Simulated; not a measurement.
G0W0 rungs for SiO2 (I2_12_12_1).

Symmetry: I2_12_12_1, No. 24, orthorhombic system. Conventional cell: a = 4.115 Å, b = 4.420 Å, c = 15.572 Å, α = 90.00°, β = 90.00°, γ = 90.00°. Nearest to Si lie 4 O at 1.62 to 1.63 Å. Si has 4 O at 1.62 to 1.64 Å nearest. Nearest to O lie 2 Si at 1.62 to 1.63 Å. O has 2 Si at 1.62 Å nearest. Nearest to O lie 2 Si at 1.64 Å. Farther neighbours and most contacts between anions are not listed.

```
Si O
1.0
    -2.05770    2.21005    7.78620
     2.05770   -2.21005    7.78620
     2.05770    2.21005   -7.78620
Si O
4 8
Cartesian
  2.0577 1.1050 4.8397
  0.0000 1.1050 10.7327
  0.0000 3.3151 0.9774
  0.0000 1.1050 6.8088
  0.9858 2.5274 2.0000
  3.1296 -0.3174 2.0000
  0.9858 1.8927 5.7862
  1.0719 2.5274 -2.0000
  1.3548 0.0000 3.8931
  0.7029 0.0000 11.6793
  1.0288 0.2783 7.7862
  -1.0289 1.9318 7.7862
```

Geometry: measured cell, ions relaxed with LDA. The runs that relaxed it are not among those shown.

Runs so far (start LDA, PAW set soft_1 files, 6×6×6 mesh). Times are wall times on 1 × NVIDIA H100 80GB HBM3 (shared by 6 runs) with 3 threads of AMD EPYC 7R13 (Zen 3), shared host, good to a factor of about two.

```csv
bands summed,cutoff (eV),gap on the mesh (eV),time
159,54,8.265,2.5 min
392,108,8.371,5.6 min
```

What should the next rung give, with 808 bands and screening to 180 eV, and where is the limit?

The error falls about as one over the bands when the cutoff rises with them. A line through the two highest rungs given predicts 8.408 eV; the run gave 8.549 eV, a miss of 0.141 eV, so the law fails here: the steps don't follow it yet. The two highest rungs put the limit near 8.717 eV, the pair below near 8.443 eV; neither can be trusted until a further rung is run.

Gaps are over the mesh's points; an edge off the mesh would be missed. Limits: not at the basis limit.

[Paths, hosts, dates, memory and timing lines, banners, echoed tables and standing remarks are left out of the program output.]

[Logs are printed without paths, hosts, clocks, repeated set-up lines and the standing remarks that a program may print on its own settings, such as how far it seeks lower states.]

[Runs of the session that timed out or met a known fault of the program may be left out.]

[Cells called generated may have been cut or substituted from an entry of the Crystallography Open Database or the Materials Project.]

[Hosts, paths, dates, database ids (printed as entryN), source tags and the programs' standing remarks are cut or masked in the printed files.]
